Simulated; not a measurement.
# AlN (P6_3mc): V_N-Cd_Al, q = +2

How does the lattice of AlN (P6_3mc) respond to V_N-Cd_Al at charge +2, and which states lie at the filling edge? The model is a cell of 72 host atoms with 1 site emptied and Cd put on another atom's site.

Program: an electronic-structure code. Level of theory: plane-wave PAW DFT, r2SCAN; relaxation and single points of a defect supercell at fixed charge in a uniform background. Results are calculated unless marked as measured.

### Step 1. The starting structure

The cell holds 71 atoms: 35 Al, 35 N and 1 Cd. Its edges and angles: a = 9.320 Å, b = 9.320 Å, c = 9.956 Å, α = 90.0°, β = 90.0°, γ = 120.0°. It derives from AlN (space group P6_3mc). Nearest the centre at fractional (0.667, 0.500, 0.470): Cd57 at 0.94 Å, Al33 at 2.37 Å, N63 at 2.37 Å, Al26 at 2.39 Å, N66 at 2.39 Å, N58 at 2.39 Å, Al34 at 2.39 Å, N59 at 2.92 Å. The cell carries charge +2.

Structure file:

```xyz
71
Lattice="9.3196 0.0000 0.0000 -4.6598 8.0710 0.0000 0.0000 0.0000 9.9565" Properties=species:S:1:pos:R:3 pbc="T T T"
Al    1.5533    0.8968    2.4852
Al    0.0000    1.7936    4.9743
N     1.5533    0.8968    4.3848
N     0.0000    1.7936    1.8957
Al    1.5533    0.8968    7.4634
Al    0.0000    1.7936    9.9525
N     1.5533    0.8968    9.3631
N     0.0000    1.7936    6.8739
Al    0.0000    3.5871    2.4852
Al   -1.5533    4.4839    4.9743
N     0.0000    3.5871    4.3848
N    -1.5533    4.4839    1.8957
Al    0.0000    3.5871    7.4634
Al   -1.5533    4.4839    9.9525
N     0.0000    3.5871    9.3631
N    -1.5533    4.4839    6.8739
Al   -1.5533    6.2774    2.4852
Al   -3.1065    7.1742    4.9743
N    -1.5533    6.2774    4.3848
N    -3.1065    7.1742    1.8957
Al   -1.5533    6.2774    7.4634
Al   -3.1065    7.1742    9.9525
N    -1.5533    6.2774    9.3631
N    -3.1065    7.1742    6.8739
Al    4.6598    0.8968    2.4852
Al    3.1065    1.7936    4.9743
N     4.6598    0.8968    4.3848
N     3.1065    1.7936    1.8957
Al    4.6598    0.8968    7.4634
Al    3.1065    1.7936    9.9525
N     4.6598    0.8968    9.3631
N     3.1065    1.7936    6.8739
Al    3.1065    3.5871    2.4852
Al    1.5533    4.4839    4.9743
N     1.5533    4.4839    1.8957
Al    3.1065    3.5871    7.4634
Al    1.5533    4.4839    9.9525
N     3.1065    3.5871    9.3631
N     1.5533    4.4839    6.8739
Al    1.5533    6.2774    2.4852
Al    0.0000    7.1742    4.9743
N     1.5533    6.2774    4.3848
N     0.0000    7.1742    1.8957
Al    1.5533    6.2774    7.4634
Al    0.0000    7.1742    9.9525
N     1.5533    6.2774    9.3631
N     0.0000    7.1742    6.8739
Al    7.7663    0.8968    2.4852
Al    6.2130    1.7936    4.9743
N     7.7663    0.8968    4.3848
N     6.2130    1.7936    1.8957
Al    7.7663    0.8968    7.4634
Al    6.2130    1.7936    9.9525
N     7.7663    0.8968    9.3631
N     6.2130    1.7936    6.8739
Al    6.2130    3.5871    2.4852
Cd    4.6598    4.4839    4.9743
N     6.2130    3.5871    4.3848
N     4.6598    4.4839    1.8957
Al    6.2130    3.5871    7.4634
Al    4.6598    4.4839    9.9525
N     6.2130    3.5871    9.3631
N     4.6598    4.4839    6.8739
Al    4.6598    6.2774    2.4852
Al    3.1065    7.1742    4.9743
N     4.6598    6.2774    4.3848
N     3.1065    7.1742    1.8957
Al    4.6598    6.2774    7.4634
Al    3.1065    7.1742    9.9525
N     4.6598    6.2774    9.3631
N     3.1065    7.1742    6.8739
```

The host's dielectric constants go in as inputs: (4.49, 4.49, 4.72) for the electrons alone, (8.15, 8.15, 9.65) with the ions, computed on the host (DFPT, PBEsol, on the r2SCAN cell), and a cell off the functional's own equilibrium shifts the ionic part.

The cell's shortest repeat is 9.3 Å.

### Step 2. Relaxation, r2SCAN

Random displacements of about 0.05 Å break the site symmetry at the start, so that the relaxation can reach a distorted minimum if there is one. Forces are taken at one point at (¼, ¼, ¼). The cell holds 2 electrons fewer than the neutral one, with a uniform background that keeps it neutral on the whole.

Contents of qp2.relax/input.yaml:

```yaml
crystal:
  lattice:
    - [3.10652185, 3.0e-08, 0.0]
    - [-1.55326095, 2.69032682, 0.0]
    - [0.0, 0.0, 4.97823886]
  atoms:
    - { symbol: Al, position: [0.66666667, 0.33333333, 0.49920333] }
    - { symbol: Al, position: [0.33333333, 0.66666667, 0.99920333] }
    - { symbol: "N", position: [0.66666667, 0.33333333, 0.88079667] }
    - { symbol: "N", position: [0.33333333, 0.66666667, 0.38079667] }
  supercell: [3, 3, 2]
  defects: [{ vacancy: 34 }, { substitution: { at: 57, symbol: Cd } }]
total_charge: 2
basis:
  ecutwfc: 500
  xc_grid: 2
hamiltonian:
  xc: r2scan
  pseudopotentials: { kind: paw, paw: { folder: soft_1 } }
kpoints:
  mp_grid: { grid: [1, 1, 1], shift: [0.25, 0.25, 0.25] }
scf:
  occupations: { method: fixed }
  max_iter: 80
output:
  forces: true
  charged_corrections:
    epsilon: [4.49, 4.49, 4.72]
    static_epsilon: [8.15, 8.15, 9.65]
    defect_position: [0.666667, 0.5, 0.47]
relax:
  f_tol: 0.02
  max_steps: 80
  random_displacement: { amplitude: 0.05, seed: 4000 }
checkpoint:
  write: "../qp2.relax.run"
  compress: false
  write_wavefunctions: true
  write_every: 100000
```

Started as:

```sh
> dft run input.yaml --threads 8 --pin off --max-ram 15073MiB --backend cpu --events-out ev --progress --plain --runs-dir out
```

Numbers of over 12 decimals in the logs are rounded to 6 here.

Output:

```text
[... repeated set-up lines and file paths are left out, and long positions are rounded to six places ...]
Engine: dft, aarch64-unknown-linux-gnu
Pseudopotentials: kind: paw
Pseudopotential: Al, paw, valence charge 3, recommended cutoff 500 eV (meta_gga), soft_1/Al.paw
Pseudopotential: N, paw, valence charge 5, recommended cutoff 500 eV (meta_gga), soft_1/N.paw
Pseudopotential: Cd, paw, valence charge 20, recommended cutoff 500 eV (meta_gga), soft_1/Cd.paw
Functional definition: r2SCAN
  parameter k0 = 0.174
  parameter k1 = 0.065
  parameter a1 = 4.9479
  exchange = r2scan_x(k0 = k0, k1 = k1, a1 = a1)
  correlation = r2scan_c
Crystal: 71 atoms, lattice volume = 748.907 Å³
Basis set: ecut = 500 eV, 18913 PW (Γ), exchange–correlation on 144×144×150 points (8 copies of the dense FFT grid, shifted against one another)
Bands: 220, of which v1, the nominal top of the filled ones, is band 149 counted from 1 (148 counted from 0)
Symmetry: 1 space group operations
k-points: 1
Non-local potential: Al, projectors of the file, l = 0: 2, l = 1: 2, l = 2: 1
Non-local potential: N, projectors of the file, l = 0: 2, l = 1: 2, l = 2: 1
Non-local potential: Cd, projectors of the file, l = 0: 3, l = 1: 2, l = 2: 2, l = 3: 1
PAW form: soft (Blöchl's): semilocal exchange-correlation on the pseudo side does not see the compensation charge
PAW frozen core: Al, regenerated for the run's functional (the file was generated under x = pbe(κ = 0.804, μ = 0.219515), c = pbe(β = 0.066725))
PAW frozen core: N, regenerated for the run's functional (the file was generated under x = pbe(κ = 0.804, μ = 0.219515), c = pbe(β = 0.066725))
PAW frozen core: Cd, regenerated for the run's functional (the file was generated under x = pbe(κ = 0.804, μ = 0.219515), c = pbe(β = 0.066725))
PAW one-centre angular grid: Al, 302 points (default); XC on 160 Gauss nodes
PAW one-centre angular grid: N, 302 points (default); XC on 160 Gauss nodes
PAW one-centre angular grid: Cd, 590 points (default); XC on 160 Gauss nodes
Initial density: superposition of atomic densities (chi_scale 0.1, normalization cell, long waves kept (reshape's long-wave potential 0.58 eV rms))
Initial wavefunctions: pseudopotential atomic-orbital guess
Functional: x = r2scan, c = r2scan; τ floored in thin density (d = 2e-4 eV/Å³)
SCF iter   1: F=—  HF=-40817.181551 eV  |F-HF|=—  |Δ(HF+E_count)|=         —  Δρ=1.42e-1  dr2=1.93e2  dr2_τ=1.96e1  ethr=3.10e-3  ⟨swp⟩=5.0  Hψ=707  notcnv=0  defer=67
preconditioner: auto → Resta (q_TF=auto, 2.340 Å⁻¹)  ε∞=3.3  [insulator: Δε(μ)=1.289 eV  Ē_g=15.296 eV  n_scr=162 (ndim 8)  ℏωp=23.1 eV  f_vac=0.000  ε∞_Penn≈3.3]
SCF iter   2: F=—  HF=-40768.675471 eV  |F-HF|=—  |Δ(HF+E_count)|=    4.85e1  Δρ=4.77e-2  dr2=1.54e1  dr2_τ=4.39e0  ethr=3.10e-3  ⟨swp⟩=4.0  Hψ=387  notcnv=0  defer=68
SCF iter   3: F=—  HF=-40771.951513 eV  |F-HF|=—  |Δ(HF+E_count)|=    3.28e0  Δρ=2.71e-2  dr2=5.40e0  dr2_τ=2.52e-1  ethr=3.10e-3  ⟨swp⟩=3.0  Hψ=269  notcnv=0  defer=68
SCF iter   4: F=—  HF=-40772.798371 eV  |F-HF|=—  |Δ(HF+E_count)|=   8.47e-1  Δρ=1.99e-2  dr2=5.46e0  dr2_τ=2.41e-1  ethr=1.81e-3  ⟨swp⟩=4.0  Hψ=380  notcnv=0  defer=69
SCF iter   5: F=—  HF=-40772.338420 eV  |F-HF|=—  |Δ(HF+E_count)|=   4.60e-1  Δρ=1.12e-2  dr2=1.66e0  dr2_τ=1.19e-1  ethr=1.81e-3  ⟨swp⟩=2.0  Hψ=302  notcnv=0  defer=69
SCF iter   6: F=—  HF=-40772.165742 eV  |F-HF|=—  |Δ(HF+E_count)|=   1.73e-1  Δρ=4.12e-3  dr2=2.67e-1  dr2_τ=7.54e-3  ethr=5.57e-4  ⟨swp⟩=2.0  Hψ=230  notcnv=0  defer=69
SCF iter   7: F=—  HF=-40772.187718 eV  |F-HF|=—  |Δ(HF+E_count)|=   2.20e-2  Δρ=5.40e-3  dr2=5.69e-1  dr2_τ=9.33e-3  ethr=8.95e-5  ⟨swp⟩=3.0  Hψ=158  notcnv=0  defer=69
SCF iter   8: F=—  HF=-40772.158016 eV  |F-HF|=—  |Δ(HF+E_count)|=   2.97e-2  Δρ=1.65e-3  dr2=3.83e-2  dr2_τ=3.32e-4  ethr=8.95e-5  ⟨swp⟩=2.0  Hψ=155  notcnv=0  defer=69
SCF iter   9: F=—  HF=-40772.159660 eV  |F-HF|=—  |Δ(HF+E_count)|=   1.64e-3  Δρ=2.07e-3  dr2=6.83e-2  dr2_τ=1.58e-3  ethr=1.29e-5  ⟨swp⟩=3.0  Hψ=294  notcnv=0  defer=69
SCF iter  10: F=—  HF=-40772.157624 eV  |F-HF|=—  |Δ(HF+E_count)|=   2.04e-3  Δρ=1.01e-3  dr2=1.69e-2  dr2_τ=1.63e-4  ethr=1.29e-5  ⟨swp⟩=2.0  Hψ=155  notcnv=0  defer=69
SCF iter  11: F=—  HF=-40772.157100 eV  |F-HF|=—  |Δ(HF+E_count)|=   5.24e-4  Δρ=2.03e-4  dr2=5.40e-4  dr2_τ=4.79e-5  ethr=5.67e-6  ⟨swp⟩=1.0  Hψ=153  notcnv=0  defer=67
SCF iter  12: F=—  HF=-40772.156646 eV  |F-HF|=—  |Δ(HF+E_count)|=   4.54e-4  Δρ=1.62e-4  dr2=3.03e-4  dr2_τ=1.51e-5  ethr=1.81e-7  ⟨swp⟩=1.0  Hψ=220  notcnv=0  defer=67
SCF iter  13: F=—  HF=-40772.156640 eV  |F-HF|=—  |Δ(HF+E_count)|=   5.76e-6  Δρ=9.84e-5  dr2=1.16e-4  dr2_τ=8.15e-7  ethr=1.02e-7  ⟨swp⟩=1.0  Hψ=153  notcnv=0  defer=67
SCF iter  14: F=—  HF=-40772.156638 eV  |F-HF|=—  |Δ(HF+E_count)|=   1.99e-6  Δρ=3.23e-5  dr2=1.17e-5  dr2_τ=1.87e-7  ethr=3.90e-8  ⟨swp⟩=1.0  Hψ=153  notcnv=0  defer=67
SCF iter  15: F=-40772.156633 eV  HF=-40772.156638 eV  |F-HF|=4.99e-6  |Δ(HF+E_count)|=   2.28e-7  Δρ=1.94e-5  dr2=6.03e-6  dr2_τ=1.14e-7  ethr=3.36e-9  ⟨swp⟩=3.0  Hψ=483  notcnv=0
SCF 1 converged in 15 iterations: F = -40772.156633 eV  dr2 = 6.03e-6
  greatest PAW one-centre occupation: 1.002 electrons in one spin orbital (limit 2), on the Cd atom at site 56 (counted from 0), in its partial waves of l = 0
relax step   1: F+E_penalty+E_count = -40772.15663319 eV  Δ(F+E_penalty+E_count) = +0.000e0 eV  max|allowed force component| = 7.779e0 eV/Å  Δτ_max = 0.0000 Å  (15 SCF iters, dr2 threshold 1.00e-5 eV, accepted)
[... the SCF cycles and remarks between the steps are left out from here to the last step ...]
relax step   2: F+E_penalty+E_count = -40775.95556361 eV  Δ(F+E_penalty+E_count) = -3.799e0 eV  max|allowed force component| = 2.969e0 eV/Å  Δτ_max = 0.1864 Å  (8 SCF iters, dr2 threshold 1.00e-4 eV, accepted)
relax step   3: F+E_penalty+E_count = -40777.57664702 eV  Δ(F+E_penalty+E_count) = -1.621e0 eV  max|allowed force component| = 8.436e-1 eV/Å  Δτ_max = 0.1950 Å  (7 SCF iters, dr2 threshold 1.00e-4 eV, accepted)
relax step   4: F+E_penalty+E_count = -40777.86077665 eV  Δ(F+E_penalty+E_count) = -2.841e-1 eV  max|allowed force component| = 5.645e-1 eV/Å  Δτ_max = 0.2000 Å  (6 SCF iters, dr2 threshold 5.75e-5 eV, accepted)
relax step   5: F+E_penalty+E_count = -40777.91688070 eV  Δ(F+E_penalty+E_count) = -5.610e-2 eV  max|allowed force component| = 1.752e-1 eV/Å  Δτ_max = 0.0671 Å  (6 SCF iters, dr2 threshold 2.57e-5 eV, accepted)
relax step   6: F+E_penalty+E_count = -40777.92316297 eV  Δ(F+E_penalty+E_count) = -6.282e-3 eV  max|allowed force component| = 3.797e-2 eV/Å  Δτ_max = 0.0214 Å  (5 SCF iters, dr2 threshold 2.96e-6 eV, accepted)
SCF iter   1: F=—  HF=-40777.924360 eV  |F-HF|=—  |Δ(HF+E_count)|=         —  Δρ=2.28e-4  dr2=5.53e-4  dr2_τ=1.33e-3  ethr=1.49e-6  ⟨swp⟩=4.0  Hψ=426  notcnv=0  defer=69
SCF iter   2: F=—  HF=-40777.924277 eV  |F-HF|=—  |Δ(HF+E_count)|=   8.37e-5  Δρ=1.13e-4  dr2=1.18e-4  dr2_τ=3.22e-6  ethr=1.86e-7  ⟨swp⟩=3.0  Hψ=380  notcnv=0  defer=67
SCF iter   3: F=—  HF=-40777.924253 eV  |F-HF|=—  |Δ(HF+E_count)|=   2.40e-5  Δρ=3.55e-5  dr2=8.33e-6  dr2_τ=1.54e-6  ethr=3.96e-8  ⟨swp⟩=2.0  Hψ=259  notcnv=0  defer=66
SCF iter   4: F=—  HF=-40777.923785 eV  |F-HF|=—  |Δ(HF+E_count)|=   4.68e-4  Δρ=1.17e-5  dr2=9.55e-7  dr2_τ=9.26e-8  ethr=2.80e-9  ⟨swp⟩=2.0  Hψ=296  notcnv=0  defer=66
SCF iter   5: F=—  HF=-40777.923785 eV  |F-HF|=—  |Δ(HF+E_count)|=   2.03e-7  Δρ=4.68e-6  dr2=1.82e-7  dr2_τ=2.64e-8  ethr=3.20e-10  ⟨swp⟩=2.0  Hψ=293  notcnv=0  defer=66
SCF iter   6: F=-40777.923785 eV  HF=-40777.923785 eV  |F-HF|=6.45e-9  |Δ(HF+E_count)|=  4.51e-10  Δρ=1.46e-6  dr2=1.69e-8  dr2_τ=2.60e-9  ethr=3.36e-11  ⟨swp⟩=4.0  Hψ=520  notcnv=0
SCF 7 converged in 6 iterations: F = -40777.923785 eV  dr2 = 1.69e-8
relax step   7: F+E_penalty+E_count = -40777.92378525 eV  Δ(F+E_penalty+E_count) = -6.223e-4 eV  max|allowed force component| = 1.013e-2 eV/Å  Δτ_max = 0.0031 Å  (6 SCF iters, accepted)
NSCF: frozen V_eff on 1 k-points
the band table was solved once a step of the walk had ended and its energy, with any forces and stress, was formed, with the checks that follow a solve (1195 applications of the Hamiltonian). They found nothing against the state; [...]
iter 1 solved again at ethr=5.69e-12 eV; its pass at ethr=3.10e-3 eV (dr2=1.70e-8 eV) is discarded
SCF iter   1: F=—  HF=-40777.923785 eV  |F-HF|=—  |Δ(HF+E_count)|=         —  Δρ=1.46e-6  dr2=1.69e-8  dr2_τ=2.59e-9  ethr=5.69e-12  ⟨swp⟩=2.0  Hψ=611  notcnv=0
SCF iter   2: F=-40777.923785 eV  HF=-40777.923785 eV  |F-HF|=1.06e-9  |Δ(HF+E_count)|=  5.60e-10  Δρ=5.77e-7  dr2=2.72e-9  dr2_τ=4.61e-10  ethr=5.67e-12  ⟨swp⟩=3.0  Hψ=483  notcnv=0
SCF 8 converged in 2 iterations: F = -40777.923785 eV  dr2 = 2.72e-9
NSCF: frozen V_eff on 1 k-points
the band table was solved once a step of the walk had ended and its energy, with any forces and stress, was formed, with the checks that follow a solve (778 applications of the Hamiltonian). They found nothing against the state; [...]
SCF converged after 2 iterations
Free energy (F): -40777.923785 eV
Harris-Foulkes:  -40777.923785 eV  (|F-HF|=1.06e-9)
Internal energy: -40777.923785 eV  (E = F + TS)
E sigma→0 (E₀):  -40777.923785 eV
Fermi energy:    7.250835 eV
--- Per-component energies (eV) ---
  E_band       = -90.024192
  E_kinetic    = 5946.324228
  E_local      = -12135.880788  (includes V_loc(G=0)·N_el)
  E_nonlocal   = 1648.584989
  E_hartree    = 4988.351020
  E_xc         = -3503.791145
  E_vxc        = -4321.481381  (∫ρ·V_xc dr)
  E_paw        = -25294.768157  (= ΣΔE_a)
  E_vpaw       = -1438.237502  (= ΣTr[D̂ρ^β])
  E_aug_tail   = 0.000360  (compensation charges beyond the density's cutoff)
  E_vtau       = 233.964100  (kinetic-family band-sum trace: ∫τ·v_τ [+ j·A + Jᵃ·Aᵃ] dr)
  E_ewald      = -12423.040976
  E_core_change = -3.703316  (= ΣΔE_core)
  E_smearing   = -0.000000  (= −TS)
  E_closure    = -0.000000  (closes the sum)
  E_deformation_potential = 34.599985  (in the stress; not in F)
  Σ components = -40777.923785   (vs F -40777.923785, Δ=0.00e0)
--- Forces (eV/Å), atoms counted from 1 ---
  atom   1  Al     0.00369918     0.00028484    -0.00313461
  atom   2  Al    -0.00180510    -0.00331125     0.00401898
  [... 23 atoms left out ...]
  atom  26  Al     0.00613865     0.00325557     0.00141774
  [... 6 atoms left out ...]
  atom  33  Al     0.00786066     0.00661464     0.00039248
  atom  34  Al     0.00492254     0.00646725     0.00091794
  [... 1 atom left out ...]
  atom  36  Al     0.00075759    -0.00091874    -0.00343434
  [... 20 atoms left out ...]
  atom  57  Cd     0.00130833     0.00113106    -0.00603024
  atom  58  N      0.00025259    -0.00345072     0.00208471
  atom  59  N      0.00276420     0.00317208     0.00088113
  [... 3 atoms left out ...]
  atom  63  N      0.00080414     0.00052024     0.01048169
  atom  64  Al     0.00016693    -0.00622193     0.00248188
  [... 1 atom left out ...]
  atom  66  N     -0.00098908     0.00416007     0.00508192
  [... 5 atoms left out ...]
  max |Σ_I F_I| component: 2.53e-2 eV/Å
--- Charged-cell corrections in eV (Makov–Payne, q = +2.000 e, ε = [8.150, 8.150, 9.650]) ---
  F (periodic)     = -40777.923785  (uncorrected; the corrections below are reported, never added to it)
  E_corr1          = +1.051110  (monopole, q²α_M/2ε̄L, of the cell on which ε is isotropic)
  F Makov-Payne    = -40776.872675  (F + E_corr1; no measured alignment; for a localised charge, not one spread in a band: unchecked)
  no potential alignment in this run, which stands beside a crystal: run the host's input off dft write-host-input, and read the two finished runs by dft place-levels (neither reads a slab, a wire or a sheet, whose cell leaves a vacuum)
--- Band table (eV) ---
  k-point 0: bands = ["-96.4515", "-56.7666", "-56.5341", "-56.5268", [... 212 left out ...] "17.9427", "17.9807", "18.0601", "18.1323"]
--- Relaxed structure (7 steps of the walk, 7 accepted, 0 SCFs on fresh bases) ---
  F+E_penalty+E_count = -40777.92378525 eV   max|allowed force component| = 1.013e-2 eV/Å
  atoms:
    - { symbol: Al, position: [0.222362, 0.111478, 0.248105] }
    - { symbol: Al, position: [0.109268, 0.221270, 0.499664] }
    [... 23 atoms left out ...]
    - { symbol: Al, position: [0.423976, 0.179824, 0.514302] }
    [... 6 atoms left out ...]
    - { symbol: Al, position: [0.557891, 0.445513, 0.179029] }
    - { symbol: Al, position: [0.424489, 0.577233, 0.514120] }
    [... 1 atom left out ...]
    - { symbol: Al, position: [0.551677, 0.442425, 0.761685] }
    [... 20 atoms left out ...]
    - { symbol: Cd, position: [0.767459, 0.550875, 0.500260] }
    - { symbol: N, position: [0.895813, 0.431189, 0.430473] }
    - { symbol: N, position: [0.783720, 0.558288, 0.185749] }
    [... 3 atoms left out ...]
    - { symbol: N, position: [0.771635, 0.552107, 0.717409] }
    - { symbol: Al, position: [0.890807, 0.782022, 0.244335] }
    [... 1 atom left out ...]
    - { symbol: N, position: [0.895928, 0.799013, 0.429998] }
    [... 5 atoms left out ...]
```

Wall time 44 s (8 threads of Arm Neoverse V2, shared host); peak memory 1.7 GiB.

Step by step:

```
step  energy less that of the first step (eV)  largest force component (eV/Å)
   1                                   0.0000                          7.7791
   2                                  -3.7989                          2.9688
   3                                  -5.4200                          0.8436
   4                                  -5.7041                          0.5645
   5                                  -5.7602                          0.1752
   6                                  -5.7665                          0.0380
   7                                  -5.7672                          0.0101
```

The atoms that moved most (Å, from the sites as typed, ahead of the random displacement, the mean shift of all atoms taken out):

```
atom      dx      dy      dz  length
Al33   0.021   0.011  -0.694   0.694
Al26   0.011  -0.339   0.156   0.373
Al34  -0.283   0.178   0.154   0.368
 N63  -0.037  -0.025   0.278   0.282
 N66  -0.029   0.174  -0.094   0.200
 N38  -0.023  -0.010   0.189   0.191
 N58   0.130  -0.104  -0.090   0.189
Al36  -0.023  -0.013   0.129   0.132
```

The largest force component ends at 0.0101 eV/Å, within the tolerance of 0.02 eV/Å. The energy fell by 5.77 eV, counted from the randomly displaced start.

Neighbours of the ideal centre at the end:

```
atom  distance (Å)
Cd57         0.868
 N58         2.549
 N66         2.556
 N63         2.605
Al34         2.726
Al26         2.732
 N59         2.984
Al33         3.027
Al36         3.049
```

(Continued in part 2 of 2.)

[Logs are printed without paths, hosts, clocks, repeated set-up lines and the standing remarks that a program may print on its own settings, such as how far it seeks lower states.]

[Hosts, paths, dates, database ids (printed as entryN), source tags and the programs' standing remarks are cut or masked in the printed files.]

[A defect's name tells the site on which it was built; relaxed atoms can leave that site.]

[For some hosts the program warned that the k-mesh of the response run may be too coarse for force constants and the static dielectric constant; such warnings are not shown here.]
